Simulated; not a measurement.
# MgO (Fm-3m): Si_O, q = 0, part 2 of 2

One charge state (0) of a substitutional impurity in MgO (Fm-3m), run in a cell of 54 host atoms with 1 O taken out and 1 Si put in.

Plane-wave PAW DFT, r2SCAN; relaxation and single points of a defect supercell.

So far: The starting structure; Relaxing the atoms, r2SCAN.

**3. Single point**

Level of this step: plane-wave PAW DFT, r2SCAN; single point of a neutral defect supercell on the structure relaxed with r2SCAN; PAW set soft_1.

Defect states can disperse in a cell of this size, so the energy is taken again at a 2×2×2 shifted mesh, on the relaxed structure. This run also reports how far each state near the gap is spread, and the spin density at the nuclei.

The sampling is now a 2×2×2 shifted mesh.

Contents of q0_M2.point/input.yaml:

```yaml
crystal:
  checkpoint: "../q0_M2.relax.run"
  host: checkpoint
basis:
  ecutwfc: 500
  xc_grid: 2
hamiltonian:
  xc: r2scan
  pseudopotentials: { kind: paw, paw: { folder: soft_1 } }
kpoints:
  mp_grid: { grid: [2, 2, 2], shift: [0.5, 0.5, 0.5] }
magnetization:
  spin_polarized: true
  initial_magnetization: 2
  spin_locking: { lock_magnetization: hard }
scf:
  occupations: { method: fermi_dirac, width: 0.01 }
  max_iter: 100
output:
  forces: true
  eigenvalues: true
  charged_corrections:
    epsilon: 3.24
    static_epsilon: 10.37
    defect_position: [0.5, 0.5, 0.5]
  eigenstates: { localisation: true }
  populations: true
  efg: {}
  band_densities: [{ bands: [v1, v1] }, { bands: [c1, c1] }]
  write_density: true
  write_potential: true
  volumetric_format: npy
checkpoint:
  read: "../q0_M2.relax.run"
  write: "../q0_M2.point.run"
  compress: false
  write_wavefunctions: false
  write_every: 100000
```

On the command line:

```bash
> dft run input.yaml --threads 4 --pin off --max-ram 15073MiB --backend cpu --events-out ev --progress --plain --runs-dir out
```

Numbers of over 12 decimals in the logs are rounded to 6 here.

Output:

```text
[...]
crystal.checkpoint: the structure is that of <dir>, a `relax` run, at its step 7: its result, under r2scan at a charge of 0 e; 54 atoms read, 0 with a starting moment; crystal.structure_sha256 for this input is
[...]
Crystal: 54 atoms, lattice volume = 502.776 Å³
Basis set: ecut = 500 eV, 12675 PW (Γ), exchange–correlation on 144×144×144 points (8 copies of the dense FFT grid, shifted against one another)
Bands: 270, of which v1, the nominal top of the filled ones, is band 215 counted from 1 (214 counted from 0)
Symmetry: 1 space group operations
[...]
k-points: 4 of 8 (time reversal used)
[...]
Stability of the state it starts from, as read at its close in the collinear treatment: not read, because the mixer in use, unlike msr1, does not test its closes by its own steps (another_mixer); its run was given moments
Starting moments: Σ|m| = 2 μB on 54 of 54 sites; this step starts from the density that it was given
[...]
SCF iter  10: F=-67513.030475 eV  HF=-67513.030475 eV  |F-HF|=1.20e-8  |Δ(HF+E_count)|=   3.35e-8  Δρ=1.37e-6 (↑1.24e-6 ↓1.37e-6)  dr2=4.16e-8  dr2_τ=1.15e-10  dr2_m=3.01e-10  M=2.000 μB ∫|m|=2.194 μB  ethr=2.33e-11  ⟨swp⟩=8.1  Hψ=11528  notcnv=0
SCF 1 converged in 10 iterations: F = -67513.030475 eV  dr2 = 4.16e-8
[...]
this state was not tested for a lower state beside it, because the mixer in use, unlike msr1, does not test its closes by its own steps (another_mixer; see scf.mixing.algorithm and scf.lower_state_search)
SCF converged after 10 iterations
Magnetization: 2.0000 μB (216.0000 up, 214.0000 down)
Absolute magnetization: 2.1825 μB (∫|ρ↑−ρ↓|, with the PAW one-centre terms)
[...]
Per-site moments (μB) at R_I (Å): [(-4.505636351707293e-6, 0.849042), (0.00135377, 0.864130), (0.00102446, 0.854204), [... 51 left out ...]
Free energy (F): -67513.030475 eV
[...]
Internal energy: -67513.030475 eV  (E = F + TS)
E sigma→0 (E₀):  -67513.030475 eV
Fermi energy:    11.404394 (↑ 12.441961, ↓ 11.404394) eV
[...]
--- Forces (eV/Å), atoms counted from 1 ---
  atom   1  Mg    -0.00058158     0.00346983    -0.00057106
  atom   2  O      0.00485059    -0.00000070     0.00255931
  [... 9 atoms left out ...]
  atom  12  O     -0.04459600     0.00213639     0.04457169
  [... 11 atoms left out ...]
  atom  24  O      0.01012914    -0.05483534     0.04120072
  [... 3 atoms left out ...]
  atom  28  Si     0.00760073    -0.00553281     0.00107186
  atom  29  Mg     0.01039019     0.02794005    -0.01689995
  [... 3 atoms left out ...]
  atom  33  Mg     0.01388561    -0.02238450     0.01984479
  [... 1 atom left out ...]
  atom  35  Mg     0.01538185    -0.01531786    -0.02357364
  [... 4 atoms left out ...]
  atom  40  O      0.04476191    -0.03889008    -0.00157930
  [... 4 atoms left out ...]
  atom  45  Mg    -0.02015961     0.00649825     0.02514233
  [... 1 atom left out ...]
  atom  47  Mg    -0.02370264     0.02018311    -0.01480765
  [... 3 atoms left out ...]
  atom  51  Mg    -0.01355088    -0.00855853     0.01425457
  [... 3 atoms left out ...]
  max |Σ_I F_I| component: 3.28e-2 eV/Å
--- PAW observables at the nuclei: V_zz in 10²¹ V/m², potentials from the cell's mean, atoms counted from 1 ---
  [... 22 lines on atoms farther from the defect left out ...]
  atom  12  O  V_zz =    +1.024775   η = 0.2904   by run symmetry: allowed
            electrostatic potential = -624.542896 V   contact ρ = 2153.788985 e/Å³   contact ρ_s (e/Å³): all electrons +0.490318, valence +0.575891
  [... 22 lines on atoms farther from the defect left out ...]
  atom  24  O  V_zz =    +1.023443   η = 0.2902   by run symmetry: allowed
[...]
atom  28  Si V_zz =   -15.302738   η = 0.0002   by run symmetry: allowed
[...]
atom  29  Mg V_zz =    -2.424217   η = 0.0020   by run symmetry: allowed
[...]
atom  33  Mg V_zz =    -2.386210   η = 0.0040   by run symmetry: allowed
[...]
atom  35  Mg V_zz =    -2.387482   η = 0.0020   by run symmetry: allowed
[...]
atom  40  O  V_zz =    +1.027980   η = 0.2892   by run symmetry: allowed
[...]
atom  45  Mg V_zz =    -2.389908   η = 0.0040   by run symmetry: allowed
[...]
atom  47  Mg V_zz =    -2.397016   η = 0.0019   by run symmetry: allowed
[...]
atom  51  Mg V_zz =    -2.425303   η = 0.0007   by run symmetry: allowed
[...]
--- Band table (eV; the first three rows and the last of 8) ---
[...]
[... further k-points left out ...]
--- Löwdin populations: 54 sites ---
  site symbol       q [e]    m [muB]
     0     Mg      8.4217    -0.0000
     1      O      7.4241     0.0015
  [... 9 atoms left out ...]
    11      O      7.4033     0.0508
  [... 11 atoms left out ...]
    23      O      7.4032     0.0509
  [... 3 atoms left out ...]
    27     Si      5.6604     1.5783
    28     Mg      8.4347     0.0019
  [... 3 atoms left out ...]
    32     Mg      8.4345     0.0022
  [... 1 atom left out ...]
    34     Mg      8.4344     0.0023
  [... 4 atoms left out ...]
    39      O      7.4031     0.0510
  [... 4 atoms left out ...]
    44     Mg      8.4344     0.0022
  [... 1 atom left out ...]
    46     Mg      8.4345     0.0022
  [... 3 atoms left out ...]
    50     Mg      8.4347     0.0019
  [... 3 atoms left out ...]
  spilling = 0.008550 (of n_electrons = 430.000000)
--- Band densities, each state counted as filled ---
  window                                       electrons  max residual (eV)  cut levels
  bands: [v1, v1]                    1.000000 + 1.000000             4.9e-4           0
  bands: [c1, c1]                    1.000000 + 1.000000             1.2e-4           0
```

Elapsed: 2.8 min, on 4 threads of Arm Neoverse V1, shared host; peak memory 3.9 GiB.

Reading the cycles: dr2 is the Hartree energy of the density residual (eV), the measure of convergence; HF is the Harris–Foulkes estimate of the energy, which meets the free energy F at convergence.

Under r2SCAN at a 2×2×2 shifted mesh the largest force component on this structure is 0.05 eV/Å.

From eigenstates.tsv, first k-point; energies on the run's zero. The participation number counts the atoms that a state is spread over, of 54; bands count from 0.

```tsv
spin	band	energy (eV)	occupation	participation	largest share on	share
down	208	7.538	1.00	18.1	O26	0.11
down	209	7.539	1.00	20.5	O22	0.11
down	210	7.540	1.00	21.0	O10	0.11
down	211	7.718	1.00	26.6	O36	0.05
down	212	7.720	1.00	26.4	O52	0.06
down	213	10.972	1.00	4.5	Si28	0.45
down	214	12.187	0.00	4.3	Si28	0.45
down	215	12.190	0.00	4.3	Si28	0.45
down	216	14.245	0.00	52.6	O6	0.02
down	217	16.045	0.00	52.9	O2	0.03
down	218	16.468	0.00	48.5	Si28	0.03
up	210	7.492	1.00	18.7	O2	0.09
up	211	7.683	1.00	24.7	O36	0.06
up	212	7.685	1.00	24.3	O52	0.07
up	213	10.302	1.00	4.6	Si28	0.43
up	214	10.306	1.00	4.6	Si28	0.43
up	215	10.623	1.00	4.6	Si28	0.44
up	216	14.226	0.00	52.6	O6	0.02
up	217	16.017	0.00	52.6	O2	0.03
up	218	16.349	0.00	28.7	Si28	0.12
up	219	16.351	0.00	28.9	Si28	0.12
up	220	16.394	0.00	44.9	Si28	0.05
```

Under r2SCAN at the first k-point of a 2×2×2 shifted mesh, the highest filled state is spin down, spread over 5 of 54 atoms, and the lowest empty one, 1.21 eV above it, is spin down, spread over 4 of 54 atoms.

Valence electrons by atom (Löwdin), nearest atoms first, with the excess over far atoms of the same element, which can also hold differences between inequivalent host sites (the log counts sites from 0):

```tsv
atom	distance from the centre (Å)	electrons	excess
Si28	0.01	5.660	-
Mg47	2.31	8.434	0.001
Mg35	2.31	8.434	0.001
Mg51	2.31	8.435	0.001
Mg29	2.31	8.435	0.001
Mg45	2.32	8.434	0.001
Mg33	2.32	8.434	0.001
O24	3.01	7.403	-0.024
```

The largest moments in the atoms' spheres: Si28 0.54, O40 0.05, O44 0.05, O24 0.05, O12 0.05, O32 0.05 μB.

Contact couplings A = (2/3) μ0 ge μB gN μN ρs / (2S h), for each element's most abundant magnetic isotope:

```tsv
atom	isotope	distance from the centre (Å)	contact spin density (e/Å³)	A (MHz)
O24	17O	3.01	0.492	-22.1
O44	17O	3.01	0.491	-22.1
O40	17O	3.01	0.491	-22.1
O32	17O	3.02	0.490	-22.0
O12	17O	3.01	0.490	-22.0
O16	17O	3.02	0.489	-22.0
Si28	29Si	0.01	0.205	-13.5
Mg45	25Mg	2.32	0.519	-10.5
Mg35	25Mg	2.31	0.517	-10.5
Mg47	25Mg	2.31	0.517	-10.5
```

Spin density in the ac plane at fractional y = 0.500, through the centre, with atoms of O and Si within 0.45 Å of it.

Ten even steps from '_' (0.00 e/Å³) to '@' (0.19 e/Å³), each cell a mean:
```
__________________________________________________
____....__________________________________________
____..--________________..________________________
______::==--__________......______________________
________++**..__________....______________________
________..::______________________________________
________________......____________________________
______________..::==--::..________________________
______________::==####++::________________________
______________..==%%@@##--..______________________
________..____..::++##++::________________________
______..::..____..::--::..........______......____
______..__..____________..::==++--..____....______
________________________..==%%%%++::______________
________________________..==%%@@**--..____________
__________________________::++**==::..____________
____________________________::::::..______________
______________________________..__________________
________________________..____________--++..______
________________________....__________::##--______
________________________....____________..--::____
__________________________________________..::..__
__________________________________________________
__________________________________________________
```
Columns run along a (8.9 Å), rows up along c (8.9 Å). Atoms in or near the plane, at fractional coordinates: O at (0.17, 0.16), O at (0.16, 0.50), O at (0.16, 0.84), O at (0.50, 0.16), Si at (0.50, 0.50), O at (0.50, 0.84), O at (0.84, 0.16), O at (0.84, 0.50), O at (0.83, 0.83).

Electrostatic potential energy in the ac plane at fractional y = 0.500, through the centre, with atoms of O and Si within 0.45 Å of it. With pseudopotentials it is smooth inside the atoms' cores, unlike the true potential.

Ten even steps from '0' (-30 eV) to '9' (12 eV), each cell a mean:
```
9999999999999999999999999
9976899999866999999779999
9941279999711389998313899
9950028999820049999300399
9983016999962039999720179
9998548999998569999974489
9999999999999999999999999
9999999999999999999999999
9999999999889999999999999
9987999998534799999878999
9931389998312379999412799
9940039999427438999500289
9972017999734416999830169
9998448999973226899985479
9999999999998668999999999
9999999999999999999999999
9999999999999999999999999
9987899999989999999889999
9951279999723699999414899
9950028999710179999400389
9983006999940039999710179
9998537999985249999974379
9999999999999899999999999
9999999999999999999999999
```
Columns run along a (8.9 Å; values clipped at the 3rd and 97th percentile), rows up along c (8.9 Å). Atoms in or near the plane, at fractional coordinates: O at (0.17, 0.16), O at (0.16, 0.50), O at (0.16, 0.84), O at (0.50, 0.16), Si at (0.50, 0.50), O at (0.50, 0.84), O at (0.84, 0.16), O at (0.84, 0.50), O at (0.83, 0.83).

Valence density in the ac plane at fractional y = 0.500, through the centre, with atoms of O and Si within 0.45 Å of it. It is the smooth field of the valence electrons, not physical close to the nuclei.

Ten even steps from '0' (0.1 e/Å³) to '9' (7.2 e/Å³), each cell a mean:
```
0000000000000000000000000
0011100000121000000110000
0025510000156300000353100
0027941000149820000398300
0013751000015630000158410
0000221000001210000012210
0000000000000000000000000
0000000000000000000000000
0000000000000000000000000
0011000000000000000110000
0035310000000000000254100
0038930000000000000279410
0015851000000000000047510
0001221000000000000012210
0000000000000000000000000
0000000000000000000000000
0000000000000000000000000
0011000000010000000110000
0025410000134100000253100
0027941000159610000388300
0013862000038830000158510
0000231000002420000013310
0000000000000000000000000
0000000000000000000000000
```
Columns run along a (8.9 Å), rows up along c (8.9 Å). Atoms in or near the plane, at fractional coordinates: O at (0.17, 0.16), O at (0.16, 0.50), O at (0.16, 0.84), O at (0.50, 0.16), Si at (0.50, 0.50), O at (0.50, 0.84), O at (0.84, 0.16), O at (0.84, 0.50), O at (0.83, 0.83).

From the caveats of place-levels on the r2SCAN run of this state at a 2×2×2 shifted mesh, each cut to its opening words:

- charge 0 (2 μB): its alignment with the host at atomic sites is doubtful: the cell is too small to show whether the defect's potential has decayed: take a larger one
- charge 0 (2 μB): flagged: stability check not made

**4. Outcome**

| Item | Value |
| --- | --- |
| charge | 0 |
| total moment | 2.00 μB, locked in the input |
| energy gained in the first finished relaxation of this state as set up | 4.30 eV, from the randomly displaced start |
| largest displacement from the ideal sites | 0.22 Å |
| neighbours of Si28 | Mg 2.31, Mg 2.31, Mg 2.31, Mg 2.31, Mg 2.31, Mg 2.31 Å |
| move of Si28 off its site | 0.00 Å |
| highest filled state at the first k-point | spin down, spread over 5 of 54 atoms |
| lowest empty state at the first k-point | 1.21 eV above it, spin down, spread over 4 of 54 atoms |
| largest contact hyperfine coupling | -22 MHz (17O, O24) |

In words: At charge 0 the cell relaxes by 4.30 eV from its start (a figure that depends in part on that start) in its first finished relaxation; after the last one (r2SCAN) atoms stand up to 0.22 Å from the ideal sites; at the first k-point the highest filled state is spread over 5 of 54 atoms and the lowest empty one lies 1.21 eV above it. place-levels (r2SCAN) holds charge 0 at 2 μB (lowest) and 0 μB (0.79 eV over the lowest), and puts (+1/0) at 3.00 eV and (0/−1) at 4.02 eV above the valence top, with a gap of 5.68 eV. The energy fell by 4.303 eV from the randomly displaced start; against the sites as typed, Mg47 ends farthest off, by 0.22 Å, once the mean shift is taken out. Limits: the images are only 8.9 Å apart; r2SCAN makes the gap too small and tends to spread out bound carriers.

[Logs are printed without paths, hosts, clocks, repeated set-up lines and the standing remarks that a program may print on its own settings, such as how far it seeks lower states.]

[Hosts, paths, dates, database ids (printed as entryN), source tags and the programs' standing remarks are cut or masked in the printed files.]

[A defect's name tells the site on which it was built; relaxed atoms can leave that site.]

[For some hosts the program warned that the k-mesh of the response run may be too coarse for force constants and the static dielectric constant; such warnings are not shown here.]
